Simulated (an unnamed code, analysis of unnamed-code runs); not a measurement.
# A hop of Na in LaBr3 (P6_3/m), charge +1

Wanted: path and barrier of a jump of Na in LaBr3 (P6_3/m) at charge +1. The case: Na_i hop between interstitial places, in a cell of 72 host atoms with 1 Na put in.

Calculated with the unnamed code; plane-wave PAW DFT, PBEsol; nudged elastic band between two relaxed defect structures at fixed charge in a uniform background.

### 1. The starting structure

The cell holds 73 atoms: 18 La, 54 Br and 1 Na. Cell: a = 13.754 Å, b = 13.754 Å, c = 13.318 Å, α = 90.0°, β = 90.0°, γ = 120.0°. It derives from LaBr3 (space group P6_3/m). Nearest the centre at fractional (0.000, 0.000, 0.750): Na73 at 1.11 Å, Br72 at 2.79 Å, Br61 at 2.79 Å, Br60 at 2.79 Å, Br43 at 3.56 Å, Br40 at 3.56 Å, Br33 at 3.56 Å, Br64 at 3.56 Å. The cell carries charge +1.

The cell's shortest repeat is 13.3 Å.

### 2. Relaxation of the start point, charge +1

A barrier is counted from a minimum, so both ends are relaxed first. Small random displacements break the symmetry of the ideal sites, so that the defect can distort if it gains by it. The charge of +1 is set by the electron count, and a uniform background keeps the cell neutral.

qp1.start/input.yaml reads:

```yaml
crystal:
  lattice:
    - [11.9114944, 6.87710455, 0.0]
    - [-11.91149445, 6.87710447, 0.0]
    - [0.0, 0.0, 13.31769232]
  atoms:
    - { symbol: La, position: [0.0, 0.33333333, 0.25] }
    - { symbol: La, position: [0.33333333, 0.0, 0.25] }
    - { symbol: La, position: [0.66666667, 0.66666667, 0.25] }
    - { symbol: La, position: [0.0, 0.66666667, 0.08333333] }
    - { symbol: La, position: [0.33333333, 0.33333333, 0.08333333] }
    - { symbol: La, position: [0.66666667, 0.0, 0.08333333] }
    - { symbol: Br, position: [0.10461108, 0.59539604, 0.25] }
    - { symbol: Br, position: [0.43794441, 0.26206271, 0.25] }
    - { symbol: Br, position: [0.77127774, 0.92872937, 0.25] }
    - { symbol: Br, position: [0.1758817, 0.43794441, 0.08333333] }
    - { symbol: Br, position: [0.50921503, 0.10461108, 0.08333333] }
    - { symbol: Br, position: [0.84254837, 0.77127774, 0.08333333] }
    - { symbol: Br, position: [0.22872226, 0.07127063, 0.08333333] }
    - { symbol: Br, position: [0.56205559, 0.73793729, 0.08333333] }
    - { symbol: Br, position: [0.89538892, 0.40460396, 0.08333333] }
    - { symbol: Br, position: [0.15745163, 0.22872226, 0.25] }
    - { symbol: Br, position: [0.49078497, 0.89538892, 0.25] }
    - { symbol: Br, position: [0.8241183, 0.56205559, 0.25] }
    - { symbol: Br, position: [0.07127063, 0.84254837, 0.25] }
    - { symbol: Br, position: [0.40460396, 0.50921503, 0.25] }
    - { symbol: Br, position: [0.73793729, 0.1758817, 0.25] }
    - { symbol: Br, position: [0.26206271, 0.8241183, 0.08333333] }
    - { symbol: Br, position: [0.59539604, 0.49078497, 0.08333333] }
    - { symbol: Br, position: [0.92872937, 0.15745163, 0.08333333] }
    - { symbol: La, position: [0.0, 0.33333333, 0.58333333] }
    - { symbol: La, position: [0.33333333, 0.0, 0.58333333] }
    - { symbol: La, position: [0.66666667, 0.66666667, 0.58333333] }
    - { symbol: La, position: [0.0, 0.66666667, 0.41666667] }
    - { symbol: La, position: [0.33333333, 0.33333333, 0.41666667] }
    - { symbol: La, position: [0.66666667, 0.0, 0.41666667] }
    - { symbol: Br, position: [0.10461108, 0.59539604, 0.58333333] }
    - { symbol: Br, position: [0.43794441, 0.26206271, 0.58333333] }
    - { symbol: Br, position: [0.77127774, 0.92872937, 0.58333333] }
    - { symbol: Br, position: [0.1758817, 0.43794441, 0.41666667] }
    - { symbol: Br, position: [0.50921503, 0.10461108, 0.41666667] }
    - { symbol: Br, position: [0.84254837, 0.77127774, 0.41666667] }
    - { symbol: Br, position: [0.22872226, 0.07127063, 0.41666667] }
    - { symbol: Br, position: [0.56205559, 0.73793729, 0.41666667] }
    - { symbol: Br, position: [0.89538892, 0.40460396, 0.41666667] }
    - { symbol: Br, position: [0.15745163, 0.22872226, 0.58333333] }
    - { symbol: Br, position: [0.49078497, 0.89538892, 0.58333333] }
    - { symbol: Br, position: [0.8241183, 0.56205559, 0.58333333] }
    - { symbol: Br, position: [0.07127063, 0.84254837, 0.58333333] }
    - { symbol: Br, position: [0.40460396, 0.50921503, 0.58333333] }
    - { symbol: Br, position: [0.73793729, 0.1758817, 0.58333333] }
    - { symbol: Br, position: [0.26206271, 0.8241183, 0.41666667] }
    - { symbol: Br, position: [0.59539604, 0.49078497, 0.41666667] }
    - { symbol: Br, position: [0.92872937, 0.15745163, 0.41666667] }
    - { symbol: La, position: [0.0, 0.33333333, 0.91666667] }
    - { symbol: La, position: [0.33333333, 0.0, 0.91666667] }
    - { symbol: La, position: [0.66666667, 0.66666667, 0.91666667] }
    - { symbol: La, position: [0.0, 0.66666667, 0.75] }
    - { symbol: La, position: [0.33333333, 0.33333333, 0.75] }
    - { symbol: La, position: [0.66666667, 0.0, 0.75] }
    - { symbol: Br, position: [0.10461108, 0.59539604, 0.91666667] }
    - { symbol: Br, position: [0.43794441, 0.26206271, 0.91666667] }
    - { symbol: Br, position: [0.77127774, 0.92872937, 0.91666667] }
    - { symbol: Br, position: [0.1758817, 0.43794441, 0.75] }
    - { symbol: Br, position: [0.50921503, 0.10461108, 0.75] }
    - { symbol: Br, position: [0.84254837, 0.77127774, 0.75] }
    - { symbol: Br, position: [0.22872226, 0.07127063, 0.75] }
    - { symbol: Br, position: [0.56205559, 0.73793729, 0.75] }
    - { symbol: Br, position: [0.89538892, 0.40460396, 0.75] }
    - { symbol: Br, position: [0.15745163, 0.22872226, 0.91666667] }
    - { symbol: Br, position: [0.49078497, 0.89538892, 0.91666667] }
    - { symbol: Br, position: [0.8241183, 0.56205559, 0.91666667] }
    - { symbol: Br, position: [0.07127063, 0.84254837, 0.91666667] }
    - { symbol: Br, position: [0.40460396, 0.50921503, 0.91666667] }
    - { symbol: Br, position: [0.73793729, 0.1758817, 0.91666667] }
    - { symbol: Br, position: [0.26206271, 0.8241183, 0.75] }
    - { symbol: Br, position: [0.59539604, 0.49078497, 0.75] }
    - { symbol: Br, position: [0.92872937, 0.15745163, 0.75] }
    - { symbol: Na, position: [0.0, 0.0, 0.666667] }
total_charge: 1
basis:
  ecutwfc: 420
  xc_grid: 2
hamiltonian:
  xc: pbesol
kpoints:
  mp_grid: { grid: [1, 1, 1], shift: [0.25, 0.25, 0.25] }
scf:
  occupations: { method: fixed }
  max_iter: 120
output:
  forces: true
relax:
  f_tol: 0.02
  max_steps: 70
  random_displacement: { amplitude: 0.03, seed: 8165 }
```

On the command line:

```console
dft run input.yaml --threads 4 --pin off --max-ram 14131MiB --backend cpu --events-out ev --progress --plain --runs-dir out
```

Numbers of over 12 decimals in the logs are rounded to 6 here.

The log of the run:

```text
[... repeated set-up lines and file paths are left out, and long positions are rounded to six places ...]
The last accepted step is kept in <dir> (removed where the run ends without a failure and the disk answers)
Engine: dft, aarch64-unknown-linux-gnu
Pseudopotentials: kind: paw
Pseudopotential: La, paw, valence charge 11, recommended cutoff 420 eV (normal), La.paw
Pseudopotential: Br, paw, valence charge 7, recommended cutoff 420 eV (normal), Br.paw
Pseudopotential: Na, paw, valence charge 9, recommended cutoff 420 eV (normal), Na.paw
Functional definition: PBEsol
  exchange = pbesol_x
  correlation = pbesol_c
Crystal: 73 atoms, lattice volume = 2181.880 Å³
Basis set: ecut = 420 eV, 42573 PW (Γ), exchange–correlation on 192×192×180 points (8 copies of the dense FFT grid, shifted against one another)
Bands: 365, of which v1, the nominal top of the filled ones, is band 292 counted from 1 (291 counted from 0)
Symmetry: 1 space group operations
k-points: 1
Non-local potential: La, projectors of the file, l = 0: 3, l = 1: 2, l = 2: 2, l = 3: 3
Non-local potential: Br, projectors of the file, l = 0: 2, l = 1: 2, l = 2: 2
Non-local potential: Na, projectors of the file, l = 0: 3, l = 1: 2, l = 2: 1
PAW form: soft (Blöchl's): semilocal exchange-correlation on the pseudo side does not see the compensation charge
PAW frozen core: La, regenerated for the run's functional, and the local potential with it (the file was generated under x = pbe(κ = 0.804, μ = 0.219515), c = pbe(β = 0.066725))
PAW frozen core: Br, regenerated for the run's functional, and the local potential with it (the file was generated under x = pbe(κ = 0.804, μ = 0.219515), c = pbe(β = 0.066725))
PAW frozen core: Na, regenerated for the run's functional, and the local potential with it (the file was generated under x = pbe(κ = 0.804, μ = 0.219515), c = pbe(β = 0.066725))
PAW one-centre angular grid: La, 590 points (default); XC on 64 Gauss nodes
PAW one-centre angular grid: Br, 110 points (default); XC on 64 Gauss nodes
PAW one-centre angular grid: Na, 110 points (default); XC on 64 Gauss nodes
Initial density: superposition of atomic densities (neutral atoms scaled as one to the charged cell's electrons: chi_scale 0, normalization atom), corrected by the library's trained network
Initial wavefunctions: pseudopotential atomic-orbital guess
Functional: x = pbesol(κ = 0.804, μ = 0.123457), c = pbesol(β = 0.046)
SCF iter   1: F=—  HF=-260303.099310 eV  |F-HF|=—  |Δ(HF+E_count)|=         —  Δρ=3.66e-3  dr2=4.81e-1  ethr=1.77e-3  ⟨swp⟩=7.0  Hψ=1483  notcnv=0  defer=54
preconditioner: auto → Resta (q_TF=auto, 2.190 Å⁻¹)  ε∞=4.5  [insulator: Δε(μ)=2.942 eV  Ē_g=9.856 eV  n_scr=404 (ndim 8)  ℏωp=18.5 eV  f_vac=0.064  ε∞_Penn≈4.5]
SCF iter   2: F=—  HF=-260303.071997 eV  |F-HF|=—  |Δ(HF+E_count)|=   2.73e-2  Δρ=1.74e-3  dr2=6.29e-2  ethr=8.24e-5  ⟨swp⟩=4.0  Hψ=558  notcnv=0  defer=70
SCF iter   3: F=—  HF=-260303.092726 eV  |F-HF|=—  |Δ(HF+E_count)|=   2.07e-2  Δρ=5.43e-4  dr2=5.76e-3  ethr=1.08e-5  ⟨swp⟩=4.0  Hψ=641  notcnv=0  defer=71
SCF iter   4: F=—  HF=-260303.095195 eV  |F-HF|=—  |Δ(HF+E_count)|=   2.47e-3  Δρ=7.92e-5  dr2=3.00e-4  ethr=9.86e-7  ⟨swp⟩=2.0  Hψ=529  notcnv=0  defer=71
SCF iter   5: F=—  HF=-260303.095306 eV  |F-HF|=—  |Δ(HF+E_count)|=   1.11e-4  Δρ=2.54e-5  dr2=3.31e-5  ethr=5.15e-8  ⟨swp⟩=2.0  Hψ=651  notcnv=0  defer=71
SCF iter   6: F=-260303.095346 eV  HF=-260303.095340 eV  |F-HF|=6.26e-6  |Δ(HF+E_count)|=   3.35e-5  Δρ=9.75e-6  dr2=4.10e-6  ethr=1.71e-9  ⟨swp⟩=5.0  Hψ=1227  notcnv=0
SCF 1 converged in 6 iterations: F = -260303.095346 eV  dr2 = 4.10e-6
  greatest PAW one-centre occupation: 0.999 electrons in one spin orbital (limit 2), on the Na atom at site 72 (counted from 0), in its partial waves of l = 0
relax step   1: F+E_penalty+E_count = -260303.09534590 eV  Δ(F+E_penalty+E_count) = +0.000e0 eV  max|allowed force component| = 5.715e-1 eV/Å  Δτ_max = 0.0000 Å  (6 SCF iters, dr2 threshold 1.00e-5 eV, accepted)
[... the SCF cycles and remarks between the steps are left out from here to the last step ...]
relax step   2: F+E_penalty+E_count = -260303.08719939 eV  Δ(F+E_penalty+E_count) = +8.147e-3 eV  max|allowed force component| = 7.189e-1 eV/Å  Δτ_max = 0.1261 Å  (7 SCF iters, dr2 threshold 2.04e-5 eV, rejected (line search))
relax step   3: F+E_penalty+E_count = -260303.34750237 eV  Δ(F+E_penalty+E_count) = -2.522e-1 eV  max|allowed force component| = 5.150e-2 eV/Å  Δτ_max = 0.0630 Å  (8 SCF iters, accepted)
SCF iter   1: F=—  HF=-260303.357425 eV  |F-HF|=—  |Δ(HF+E_count)|=         —  Δρ=5.27e-4  dr2=1.07e-2  ethr=3.31e-5  ⟨swp⟩=3.0  Hψ=572  notcnv=0  defer=71
SCF iter   2: F=—  HF=-260303.354854 eV  |F-HF|=—  |Δ(HF+E_count)|=   2.57e-3  Δρ=2.54e-4  dr2=2.06e-3  ethr=1.83e-6  ⟨swp⟩=4.0  Hψ=666  notcnv=0  defer=71
SCF iter   3: F=—  HF=-260303.354245 eV  |F-HF|=—  |Δ(HF+E_count)|=   6.09e-4  Δρ=4.24e-5  dr2=5.31e-5  ethr=3.53e-7  ⟨swp⟩=3.0  Hψ=635  notcnv=0  defer=71
SCF iter   4: F=—  HF=-260303.353378 eV  |F-HF|=—  |Δ(HF+E_count)|=   8.67e-4  Δρ=9.32e-6  dr2=2.95e-6  ethr=9.09e-9  ⟨swp⟩=2.0  Hψ=638  notcnv=0  defer=71
SCF iter   5: F=—  HF=-260303.353378 eV  |F-HF|=—  |Δ(HF+E_count)|=   8.22e-7  Δρ=2.87e-6  dr2=3.92e-7  ethr=5.05e-10  ⟨swp⟩=2.0  Hψ=638  notcnv=0  defer=71
SCF iter   6: F=-260303.353379 eV  HF=-260303.353379 eV  |F-HF|=2.49e-8  |Δ(HF+E_count)|=   2.08e-7  Δρ=9.49e-7  dr2=5.63e-8  ethr=1.71e-11  ⟨swp⟩=5.0  Hψ=1269  notcnv=0
SCF 4 converged in 6 iterations: F = -260303.353379 eV  dr2 = 5.63e-8
relax step   4: F+E_penalty+E_count = -260303.35337866 eV  Δ(F+E_penalty+E_count) = -5.876e-3 eV  max|allowed force component| = 7.279e-3 eV/Å  Δτ_max = 0.0152 Å  (6 SCF iters, accepted)
SCF converged after 6 iterations
Free energy (F): -260303.353379 eV
Harris-Foulkes:  -260303.353379 eV  (|F-HF|=2.49e-8)
Internal energy: -260303.353379 eV  (E = F + TS)
E sigma→0 (E₀):  -260303.353379 eV
Fermi energy:    4.765468 eV
--- Per-component energies (eV) ---
  E_band       = -2152.812425
  E_kinetic    = 10769.539892
  E_local      = -22225.580309  (includes V_loc(G=0)·N_el)
  E_nonlocal   = 5694.292913
  E_hartree    = 6894.071360
  E_xc         = -16660.634217
  E_vxc        = -8319.702293  (∫ρ·V_xc dr)
  E_paw        = -215138.449714  (= ΣΔE_a)
  E_vpaw       = -1859.502518  (= ΣTr[D̂ρ^β])
  E_aug_tail   = -0.000057  (compensation charges beyond the density's cutoff)
  E_ewald      = -29644.681709
  E_core_change = 8.088462  (= ΣΔE_core)
  E_smearing   = -0.000000  (= −TS)
  E_closure    = 0.000000  (closes the sum)
  E_deformation_potential = 12.657722  (in the stress; not in F)
  Σ components = -260303.353379   (vs F -260303.353379, Δ=0.00e0)
--- Forces (eV/Å), atoms counted from 1 ---
  atom   1  La    -0.00413156     0.00413215     0.00284842
  atom   2  La     0.00244023     0.00010944     0.00040235
  [... 30 atoms left out ...]
  atom  33  Br     0.00171414     0.00029992     0.00078207
  [... 6 atoms left out ...]
  atom  40  Br    -0.00038648    -0.00598398     0.00279704
  [... 2 atoms left out ...]
  atom  43  Br    -0.00145518     0.00367419     0.00121352
  [... 13 atoms left out ...]
  atom  57  Br    -0.00172993    -0.00339216     0.00278903
  [... 2 atoms left out ...]
  atom  60  Br     0.00162411    -0.00262412    -0.00668235
  atom  61  Br     0.00134318    -0.00156773    -0.00108100
  [... 2 atoms left out ...]
  atom  64  Br    -0.00252323     0.00207658    -0.00135619
  [... 2 atoms left out ...]
  atom  67  Br    -0.00048249     0.00439567     0.00098023
  [... 4 atoms left out ...]
  atom  72  Br    -0.00067311    -0.00079645    -0.00037285
  atom  73  Na     0.00356429     0.00197219     0.00017177
  max |Σ_I F_I| component: 6.58e-5 eV/Å
--- Relaxed structure (4 steps of the walk, 3 accepted, 0 SCFs on fresh bases) ---
  F+E_penalty+E_count = -260303.35337866 eV   max|allowed force component| = 7.279e-3 eV/Å
  atoms:
    - { symbol: La, position: [0.000610, 0.333291, 0.249820] }
    - { symbol: La, position: [0.332618, -0.000318, 0.249795] }
    [... 30 atoms left out ...]
    - { symbol: Br, position: [0.771411, 0.927544, 0.583881] }
    [... 6 atoms left out ...]
    - { symbol: Br, position: [0.156155, 0.229125, 0.583871] }
    [... 2 atoms left out ...]
    - { symbol: Br, position: [0.072756, 0.844213, 0.583953] }
    [... 13 atoms left out ...]
    - { symbol: Br, position: [0.771047, 0.928581, 0.915798] }
    [... 2 atoms left out ...]
    - { symbol: Br, position: [0.844416, 0.771879, 0.749959] }
    - { symbol: Br, position: [0.228663, 0.072962, 0.749647] }
    [... 2 atoms left out ...]
    - { symbol: Br, position: [0.157469, 0.229361, 0.915748] }
    [... 2 atoms left out ...]
    - { symbol: Br, position: [0.071906, 0.842791, 0.915902] }
    [... 4 atoms left out ...]
    - { symbol: Br, position: [0.927379, 0.156176, 0.749663] }
    - { symbol: Na, position: [3.8499140713660666e-6, 0.000366, 0.666408] }
```

The job ended after 2.1 min (4 threads of Arm Neoverse V2, shared host; peak memory 3.9 GiB; 8.3 min of CPU time).

Step by step:

| step | energy less that of the first step (eV) | largest force component (eV/Å) |
| --- | --- | --- |
| 1 | 0.0000 | 0.5715 |
| 2 | 0.0081 | 0.7189 |
| 3 | -0.2522 | 0.0515 |
| 4 | -0.2580 | 0.0073 |

Relaxation step 2 was tried and not accepted.

The atoms that moved most (Å, from the sites as typed, ahead of the random displacement, the mean shift of all atoms taken out):

| atom | dx | dy | dz | length |
| --- | --- | --- | --- | --- |
| La25 | -0.050 | 0.012 | -0.018 | 0.055 |
| La53 | -0.014 | 0.049 | 0.017 | 0.053 |
| La54 | -0.035 | -0.035 | 0.019 | 0.053 |
| La26 | 0.035 | 0.035 | -0.019 | 0.053 |
| La52 | 0.047 | -0.011 | 0.020 | 0.052 |
| La27 | 0.014 | -0.046 | -0.017 | 0.051 |
| La28 | 0.001 | -0.024 | -0.025 | 0.035 |
| La30 | -0.021 | 0.009 | -0.026 | 0.035 |

Neighbours of Na73 at the end:

| atom | distance (Å) |
| --- | --- |
| Br33 | 2.991 |
| Br72 | 2.993 |
| Br40 | 2.994 |
| Br60 | 2.995 |
| Br43 | 2.995 |
| Br61 | 2.996 |
| Br48 | 4.328 |
| Br37 | 4.330 |
| Br36 | 4.330 |
| Br57 | 4.337 |
| Br64 | 4.338 |
| Br67 | 4.343 |

Numbers from this step:

```
free energy                                                                                       : -260303.3534 eV
r.m.s. move of the farther half of the atoms                                                      : 0.01393 Å
largest move from the ideal geometry of this structure, a common shift of the far atoms taken out : 0.05497 Å
```

The relaxation gained 0.258 eV and ended with a largest force component of 0.0073 eV/Å.

(Continued in part 2 of 4.)

[Logs are printed without paths, hosts, clocks, repeated set-up lines and the standing remarks that a program may print on its own settings, such as how far it seeks lower states.]

[Hosts, paths, dates, database ids (printed as entryN), source tags and the programs' standing remarks are cut or masked in the printed files.]
